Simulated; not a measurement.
# Amorphous carbon (141 atoms): cost and accuracy of settings

One fixed geometry of amorphous carbon (141 atoms) is solved on a ladder of settings. A setting counts as converged where the r.m.s. difference of forces stays under 1 % of the r.m.s. force.

Program: an electronic-structure code. Level of theory: Kohn-Sham DFT, PBE, PAW (set soft_2), plane waves. Results are calculated unless marked as measured.

Report form: the programs' logs are mostly left out.

## Step 1: The starting structure

The cell holds 141 atoms: 141 C. Cell: a = 9.729 Å, b = 9.729 Å, c = 9.729 Å, α = 90.0°, β = 90.0°, γ = 90.0°. 141 atoms (141 C) placed at random at 3.05 g/cm³, melted at 5500 K for 10 ps at fixed volume with the Tersoff potential (Tersoff, Phys. Rev. B 39, 5566 (1989)). Quenched from 5500 K to 100 K at 100 K/ps and fixed volume, held 5 ps, then minimised at fixed cell.

Before any run, some limits are plain. The quench rate of 100 K/ps far exceeds what a furnace or splat quench reaches, so expect more defects and frozen-in strain than in a real sample. The starting topology of bonds comes from the classical model, and needn't be the one that DFT or experiment would give.

## Step 2: Plane-wave single point

This run is the reference for what follows, at a cutoff of 420 eV.

Contents of input.yaml:

```yaml
crystal:
  lattice:
    - [9.7288, 0.0, 0.0]
    - [0.0, 9.7288, 0.0]
    - [0.0, 0.0, 9.7288]
  atoms:
    - { symbol: C, position: [0.53614, 0.20289, 0.16149] }
    - { symbol: C, position: [0.28233, 0.10593, 0.17046] }
    - { symbol: C, position: [0.17612, 0.40654, 0.73246] }
    - { symbol: C, position: [0.40958, 0.87067, 0.03555] }
    - { symbol: C, position: [0.03282, 0.27654, 0.15994] }
    - { symbol: C, position: [0.27354, 0.93554, 0.70898] }
    - { symbol: C, position: [0.93493, 0.32557, 0.80821] }
    - { symbol: C, position: [0.82541, 0.79099, 0.46629] }
    - { symbol: C, position: [0.51448, 0.46537, 0.37357] }
    - { symbol: C, position: [0.95426, 0.97893, 0.99888] }
    - { symbol: C, position: [0.01493, 0.63123, 0.8571] }
    - { symbol: C, position: [0.25517, 0.37581, 0.07983] }
    - { symbol: C, position: [0.19048, 0.98146, 0.13665] }
    - { symbol: C, position: [0.99471, 0.17459, 0.40363] }
    - { symbol: C, position: [0.16917, 0.43991, 0.57102] }
    - { symbol: C, position: [0.75216, 0.92499, 0.84383] }
    - { symbol: C, position: [0.80094, 0.52995, 0.97538] }
    - { symbol: C, position: [0.4988, 0.32117, 0.65161] }
    - { symbol: C, position: [0.15129, 0.64495, 0.29746] }
    - { symbol: C, position: [0.96835, 0.22243, 0.53618] }
    - { symbol: C, position: [0.04397, 0.16007, 0.64657] }
    - { symbol: C, position: [0.7285, 0.21968, 0.5578] }
    - { symbol: C, position: [0.21397, 0.89909, 0.26844] }
    - { symbol: C, position: [0.42226, 0.19442, 0.59494] }
    - { symbol: C, position: [0.78328, 0.67621, 0.9466] }
    - { symbol: C, position: [0.8841, 0.66662, 0.22939] }
    - { symbol: C, position: [0.14342, 0.16641, 0.94213] }
    - { symbol: C, position: [0.62107, 0.93513, 0.19389] }
    - { symbol: C, position: [0.93041, 0.33105, 0.06247] }
    - { symbol: C, position: [0.7912, 0.97965, 0.98988] }
    - { symbol: C, position: [0.562, 0.32595, 0.40253] }
    - { symbol: C, position: [0.98501, 0.14071, 0.19089] }
    [... 103 atom lines left out ...]
    - { symbol: C, position: [0.63285, 0.70625, 0.31961] }
    - { symbol: C, position: [0.50477, 0.3335, 0.10304] }
    - { symbol: C, position: [0.84857, 0.30576, 0.55689] }
    - { symbol: C, position: [0.59067, 0.93513, 0.78361] }
    - { symbol: C, position: [0.40418, 0.36586, 0.87457] }
    - { symbol: C, position: [0.92511, 0.48058, 0.03967] }
kpoints:
  mp_grid: { grid: [2, 2, 2] }
hamiltonian:
  xc: pbe
scf:
  occupations: { method: fermi_dirac, width: 0.05 }
output:
  forces: true
  stress: true
  populations: true
  dos:
    method: { smearing: { sigma: 0.08 } }
    de: 0.1
    projected: { site_lists: { C: [C] } }
  eigenvalues: true
  write_density: true
  write_potential: true
  volumetric_format: npy
```

On the command line:

```sh
dft run input.yaml --threads 4 --pin off --max-ram 8192MiB --backend cpu --events-out ev --progress --plain --runs-dir out
```

It took 3.1 min on 4 threads of Arm Neoverse V2, shared host; peak memory 5.4 GiB.

The program notes that it cut back its work space to fit the memory limit.

The run gave:

* free energy: -35233.7774 eV
* free energy per atom: -249.8849 eV/atom
* SCF cycles: 10
* pressure: 4.552 GPa
* r.m.s. force component: 1.292 eV/Å
* longest force: 4.384 eV/Å
* Fermi energy: 11.65 eV
* levels partly filled by over 2 per cent: 50
* spilling of the projection: 0.006063

The r.m.s. force component of 1.3 eV/Å and the pressure of 4.6 GPa set the scale for the differences below.

## Step 3: Functional BLYP

BLYP pairs Becke exchange with LYP correlation, a common choice for molecules and liquids; it tends to underbind solids.

This step: Kohn-Sham DFT, BLYP, PAW (set soft_2), plane waves.

input.yaml, the sections that differ from step 2:

```yaml
hamiltonian:
  xc: blyp
output:
  forces: true
  stress: true
  populations: true
  dos:
    method: { smearing: { sigma: 0.1 } }
    de: 0.1
    projected: { site_lists: { C: [C] } }
  eigenvalues: true
# crystal, kpoints, scf: as in step 2
```

Run time: 3 min. Hardware: 4 threads; peak memory 5.4 GiB; 12 min of CPU time.

Forces differ from the reference by 96 meV/Å r.m.s., 7.4 % of their size; the pressure by +7.7 GPa.

## Step 4: Support functions medium

With localised support functions most steps grow linearly with size, though the diagonalisation grows faster unless the density matrix is cut; this run measures error and cost at this size. The level medium gives here a grid of 48×48×48 points and a radius of 3.07 Å.

This step: Kohn-Sham DFT, PBE, PAW (set soft_2), localised support functions (medium).

input.yaml, the sections that differ from step 3:

```yaml
hamiltonian:
  xc: pbe
scf:
  occupations: { method: fermi_dirac, width: 0.05 }
  eigensolver: { kind: { support_functions: { accuracy: medium } } }
  max_iter: 150
output:
  forces: true
  stress: true
  eigenvalues: true
# crystal, kpoints: as in step 3
```

Run time: 3.9 min. Hardware: 4 threads; peak memory 2.3 GiB.

The program notes that the band table was not solved further than the SCF left it and it switched symmetry off.

Keys that differ from the reference: support_functions.accuracy = "medium" and scf.max_iter = 150.

Forces differ from the reference by 1.1 meV/Å r.m.s., 0.083 % of their size, well within a tolerance of 1 %; the energy by -3.7 meV/atom.

## Step 5: Γ point alone

Dropping to Γ tests how far the cell itself samples the zone.

This step: Kohn-Sham DFT, PBE, PAW (set soft_2), plane waves.

input.yaml, the sections that differ from step 4:

```yaml
kpoints:
  mp_grid: { grid: [1, 1, 1] }
scf:
  occupations: { method: fermi_dirac, width: 0.05 }
output:
  forces: true
  stress: true
  populations: true
  dos:
    method: { smearing: { sigma: 0.08 } }
    de: 0.1
    projected: { site_lists: { C: [C] } }
  eigenvalues: true
# crystal, hamiltonian: as in step 4
```

Elapsed: 16 s, on 4 threads; peak memory 1.4 GiB; 62 s of CPU time.

Forces differ from the reference by 145 meV/Å r.m.s., 11 % of their size, far over a tolerance of 1 %; the energy by -1.0 meV/atom and the pressure by -0.12 GPa. The setting is coarser than the default on purpose.

## Step 6: Cutoff 600 eV

A higher cutoff tests whether the basis of the reference is converged. It goes from 420 to 600 eV.

input.yaml, the sections that differ from step 5:

```yaml
kpoints:
  mp_grid: { grid: [2, 2, 2] }
output:
  forces: true
  stress: true
  populations: true
  dos:
    method: { smearing: { sigma: 0.1 } }
    de: 0.1
    projected: { site_lists: { C: [C] } }
  eigenvalues: true
basis:
  ecutwfc: "600 eV"
# crystal, hamiltonian, scf: as in step 5
```

Elapsed: 5.5 min, on 4 threads; peak memory 6.5 GiB.

Forces differ from the reference by 0.98 meV/Å r.m.s., 0.076 % of their size, well within a tolerance of 1 %; the energy by -3.2 meV/atom. It took 5.5 min and 10 cycles; the reference's time can't be set against it, since the two runs asked for unlike analyses.

## Step 7: Cost against change

Each row is set against the plane-wave reference (Kohn-Sham DFT, PBE, PAW (set soft_2), plane waves; r.m.s. force component 1.29 eV/Å). Energies are set beside the reference only for runs with its functional, potentials and electron count. The program adds a Pulay correction for the finite basis to its stress, so pressure follows the cutoff otherwise than in a code without one. Times are for 4 threads of Arm Neoverse V2, shared host. The reference's time includes the DOS and grids, which some other runs skip.

```csv
run,"Δ force, r.m.s. (meV/Å)",share of r.m.s. force (%),Δ energy (meV/atom),Δ pressure (GPa),cycles,time,host memory (GiB)
reference,-,-,-,-,10,3.1 min,5.4
functional BLYP,96.2,7.45,-,7.68,10,3 min,5.4
support functions medium,1.08,0.0833,-3.66,-0.0155,14,3.9 min,2.3
Γ point alone,145,11.2,-1.02,-0.117,10,16 s,1.4
cutoff 600 eV,0.982,0.076,-3.23,-0.0061,10,5.5 min,6.5
```

## Step 8: The reference in detail

With the settings judged, the reference run is read for its physics.

Neighbours are counted within 1.93 Å (C-C).

Length of the force by element and coordination:

```csv
element,coordination,atoms,mean length of the force (eV/Å),spread,least,most
C,all,141,2.06,0.879,0.338,4.38
C,3,90,2.33,0.865,0.400,4.38
C,4,51,1.57,0.666,0.338,3.19
```

The mean of these charges, 0.024 e, is only the charge that the projection spills.

Löwdin charges by element and coordination (they lack the spilled electrons, 0.024 e an atom on average):

```csv
element,coordination,atoms,mean charge (e),spread,least,most
C,all,141,0.0243,0.0326,-0.0833,0.139
C,3,90,0.0172,0.038,-0.0833,0.139
C,4,51,0.0366,0.0123,0.0139,0.0638
```

States in the cell by windows of 1 eV, zero at the Fermi level; the larger projections on atomic orbitals stand beside the total:

```csv
from (eV),to (eV),total,C p,C s
-18,-17,19.4,7.4,11.9
-17,-16,22.2,8.9,13.2
-16,-15,21.6,9.7,11.8
-15,-14,22.7,11.2,11.4
-14,-13,22.9,13.2,9.6
-13,-12,24.4,15.6,8.7
-12,-11,25.9,18.3,7.4
-11,-10,28.4,22.0,6.2
-10,-9,34.5,29.0,5.3
-9,-8,38.5,33.8,4.5
-8,-7,45.3,41.2,3.9
-7,-6,46.3,43.1,3.1
-6,-5,42.2,39.7,2.3
-5,-4,34.3,32.4,1.7
-4,-3,20.7,19.5,1.1
-3,-2,20.2,18.6,1.4
-2,-1,24.5,22.4,1.7
-1,0,26.1,23.7,1.9
0,1,29.5,26.9,2.0
1,2,24.1,21.7,1.8
2,3,21.2,18.8,1.7
3,4,16.7,13.7,2.2
4,5,13.7,9.1,3.6
```

The curve was stored every 0.10 eV, coarse against its broadening of 0.08 eV, so these counts are rough.

Between -22 and -18 eV lie 45 more states.

The levels nearest the highest filled one (over half full), pooled over k-points and spins:

```csv
level less the highest filled one (eV),occupation
-0.0155,1.22
-0.0126,1.19
-0.0101,1.17
-0.0097,1.16
-0.0043,1.11
0,1.07
0.0192,0.876
0.0274,0.797
0.0333,0.74
0.0616,0.501
0.0633,0.488
0.0672,0.46
```

Electrostatic potential energy in the ab plane at fractional z = 0.314, with atoms of C within 0.2 Å of it. With pseudopotentials it is smooth inside the atoms' cores, unlike the true potential.

Values in eV, 13 rows by 16 columns, each cell a mean:
```
 -6 -24 -12  -6  -1 -40 -32   9  13   7 -32 -30   2 -13  -7 -28
 -2   2   0 -18  -2  -8  -4  11  12  11   6   6  11  11   0 -28
 12  13  11  -4 -12   3  -1   8   9   8   3   9  12  12  10   9
 11   9  -3 -14 -24 -22 -45  -6   2 -21 -43  -1  12   9  -3   1
 10  -5 -47 -13  10   6  -2   8   9  -2 -14   5  11   9   3   6
 12   9   0   9  14  14  11   9  10   8   6  10  12  13  13  13
 11  12  13  14  13  12   4  -4  -6   7  10  10  10  12  13  11
 -1 -12   6   4   6   9   9   5   1   9  11  -6 -27   2  11   7
-14 -43  -9 -42 -23   9  13  13   9   8  11  -8 -32   1  12  11
  9   6   7 -12  -3  12  14   9 -15  -9  11   8  -2   7  11  11
  7   9   3 -39 -29  10  14   6 -36 -26  10  10   3 -11 -24   2
  8  -4  -7  -8  -2  13  14  13   6   3  11  13  10 -17 -34   2
 10   3   4  10  11   6   8  13  11   6  -7  -5   1 -22  -2   9
```
Columns run along a (9.7 Å; values clipped at the 3rd and 97th percentile), rows up along b (9.7 Å). Atoms in or near the plane, at fractional coordinates: C at (0.15, 0.64), C at (0.38, 0.72), C at (0.68, 0.97), C at (0.36, 0.94), C at (0.88, 0.14), C at (0.07, 0.35), C at (0.76, 0.37), C at (0.23, 0.17), C at (0.23, 0.33), C at (0.54, 0.20), C at (0.63, 0.71).

Valence density in the ab plane at fractional z = 0.314, with atoms of C within 0.2 Å of it. It is the smooth field of the valence electrons, not physical close to the nuclei.

Ten even steps from '_' (0.1 e/Å³) to '@' (1.9 e/Å³), each cell a mean:
```
==++****++--::--++####==..____..--##@@##++++**##**++++
%%####%%@@##****%%%%%%++::______::**##++--::--==**%%%%
**==--==**##**++++++++--..______..::--::..____..--**##
::..__..::==++--::::::....________......________..----
________..--++++----::::....__....::::..________......
________..==##%%%%####**++--::--++**==::______..::::..
..__..::==##%%##%%@@@@@@##====**@@@@##--..__..--**++::
....==##%%%%++----++****==--::==##%%##--..__..==##**--
__..==%%%%##--......::....__..::==++==::..__..::==--..
__..::++++--..________________..::--::..________....__
______..::..__________..........::::::..______________
____________________..--++++==::::::....______________
::....____________..::==##%%++--......::::..______....
====--::......::......::==++==::....::==++++--..__..::
++%%##**====++++--..____....::......::++%%%%++..__..::
==##%%%%##%%@@##--..________..::....::++%%%%==..____..
::==++++++##%%**::________..::--::....--**++::________
..::....::++##++..______..--****--....::====::..______
....__..::**%%**::______..++%%%%==..__..--====--::::..
::....::==%%@@##--______..==%%%%==..__..::==**####++--
::::--++**%%%%**--________::++**--..______::**@@@@##--
..::==++++==--::..________..::--::..______..++@@##==::
__..--==--..________________..::::::::....--**##==::__
..::--==::..__..::----..______..--++**++==++####==::..
```
Columns run along a (9.7 Å), rows up along b (9.7 Å). Atoms in or near the plane, at fractional coordinates: C at (0.15, 0.64), C at (0.38, 0.72), C at (0.68, 0.97), C at (0.36, 0.94), C at (0.88, 0.14), C at (0.07, 0.35), C at (0.76, 0.37), C at (0.23, 0.17), C at (0.23, 0.33), C at (0.54, 0.20), C at (0.63, 0.71).

Löwdin charges run from -0.08 to +0.14 e, about a mean that is the spilled charge alone. Within 0.4 eV of the Fermi level the largest share is C p (93 % of the projected weight).

## Step 9: Distances and neighbours

These statistics describe the geometry on which the runs were made.

Density 3.05 g/cm³, 6.531 Å³ an atom.

Pair distribution function in bins of 0.2 Å:

```csv
r (Å),total
1.30,0.08
1.50,3.44
1.70,0.32
1.90,0.00
2.10,0.15
2.30,0.69
2.50,2.22
2.70,1.42
2.90,1.09
3.10,1.00
3.30,0.73
3.50,0.86
3.70,1.07
3.90,1.04
4.10,0.85
4.30,0.92
4.50,1.04
4.70,0.97
```

Bonds by pair of elements; cutoffs follow the first minimum of g(r), held within bounds set by covalent radii, and pairs that aren't listed don't count as bonded:

```csv
pair A-B,cutoff (Å),bonds,mean length (Å),spread (Å),shortest (Å),B about A,A about B
C-C,1.93,237,1.51,0.066,1.36,3.36,3.36
```

How many atoms have how many bonded neighbours:

```csv
element,mean,3,4
C,3.36,90,51
```

Rings of the network by King's shortest-path rule, up to 12 atoms, one path for each pair of neighbours; H, halogens, alkali and alkaline-earth atoms are left out, and the last column divides by all other atoms, bonded or not:

```csv
ring size (atoms),rings,per network atom
5,2,0.014
6,32,0.227
7,46,0.326
8,45,0.319
9,26,0.184
10,7,0.05
```

By these cutoffs 64 % of C atoms have 3 bonded neighbours. Read as hybridisation, 36 % of the carbon is sp3 and 64 % sp2. Rings of 7 atoms are the most common (29 % of those counted); sizes run from 5 to 10.

A closer look about C106, which bears the longest force: 13 atoms, nearest first, numbered in the order of the input, with positions taken from that point.

```csv
atom,x,y,z,distance (Å),bonds,Löwdin charge (e),Fx,Fy,Fz (eV/Å)
C106,0.00,0.00,0.00,0.00,3,0.05,0.17,0.48,4.35
C87,0.75,0.46,-1.03,1.36,3,0.01,1.47,2.93,-0.92
C123,0.42,0.51,1.26,1.42,3,0.02,-2.01,-0.99,-1.70
C122,-1.11,-0.87,-0.33,1.45,4,0.05,1.12,-1.05,-1.49
C81,-0.67,-2.22,-0.05,2.32,3,-0.08,-1.31,0.18,-0.06
C140,-2.30,-0.26,0.33,2.33,4,0.05,-0.73,-0.01,-0.94
C131,0.71,1.85,-1.25,2.35,3,0.02,0.32,-1.56,2.80
C39,-2.04,1.19,0.30,2.38,3,0.04,-0.76,1.67,0.18
C58,1.92,-0.28,-1.38,2.38,3,0.04,1.94,0.27,-1.47
C18,-1.37,-0.69,-1.84,2.40,4,0.05,-0.72,1.13,-2.26
C17,1.56,1.34,1.31,2.44,3,0.01,0.97,-0.43,-0.30
C38,-0.28,0.38,2.45,2.50,3,0.02,2.22,0.69,0.23
C135,0.72,-2.41,0.14,2.52,3,0.14,-0.49,0.66,-1.97
```

The column of bonds counts only the pairs C-C within 1.93 Å; other neighbours, such as metal atoms beside each other in a compound, aren't counted, and periodic images can show an atom twice.

## Step 10: What came out

- free energy per atom: -249.8849 eV/atom
- pressure: 4.552 GPa
- r.m.s. force component: 1.292 eV/Å
- wall time of the 5 DFT runs: 16 min

**Reading.** Tightening the reference moves its forces by 0.076 % with a cutoff of 600 eV, within the tolerance. No finished run tests a denser k-mesh on its own, so convergence there is open, and in a cell without a clear gap sampling can be the largest error. Of the other numerical variants, support functions medium (0.083 %) stays within 1 % of the reference; Γ point alone (11 %) lies over 1 %. The change to functional BLYP moves the forces by 96 meV/Å r.m.s. (7.4 %). At 141 atoms the run with support functions medium takes roughly 1.2 times the time of plane waves (whose run also made extra analyses, so the like-for-like ratio is larger), in 14 SCF cycles against 10. Differences between support functions and plane waves include what basis error the plane-wave run still has.

50 levels are partly filled, by over 2 % (on the run's k-points): at this level the cell shows no clear gap. Levels of broken or missing bonds inside a gap of the host would look the same. By these cutoffs 64 % of C atoms have 3 bonded neighbours. Read as hybridisation, 36 % of the carbon is sp3 and 64 % sp2.

What to keep in mind: The geometry was minimised with a classical potential after classical dynamics and isn't relaxed at this level: its force components are 1.3 eV/Å r.m.s. The stress is far from hydrostatic: its diagonal is 2.2, 12.6, -1.2 GPa, compression counted positive. The pressure of 4.6 GPa belongs to a cell and atoms that aren't relaxed at this level.

[Logs are printed without paths, hosts, clocks, repeated set-up lines and the standing remarks that a program may print on its own settings, such as how far it seeks lower states.]

[Hosts, paths, dates, database ids (printed as entryN), source tags and the programs' standing remarks are cut or masked in the printed files.]
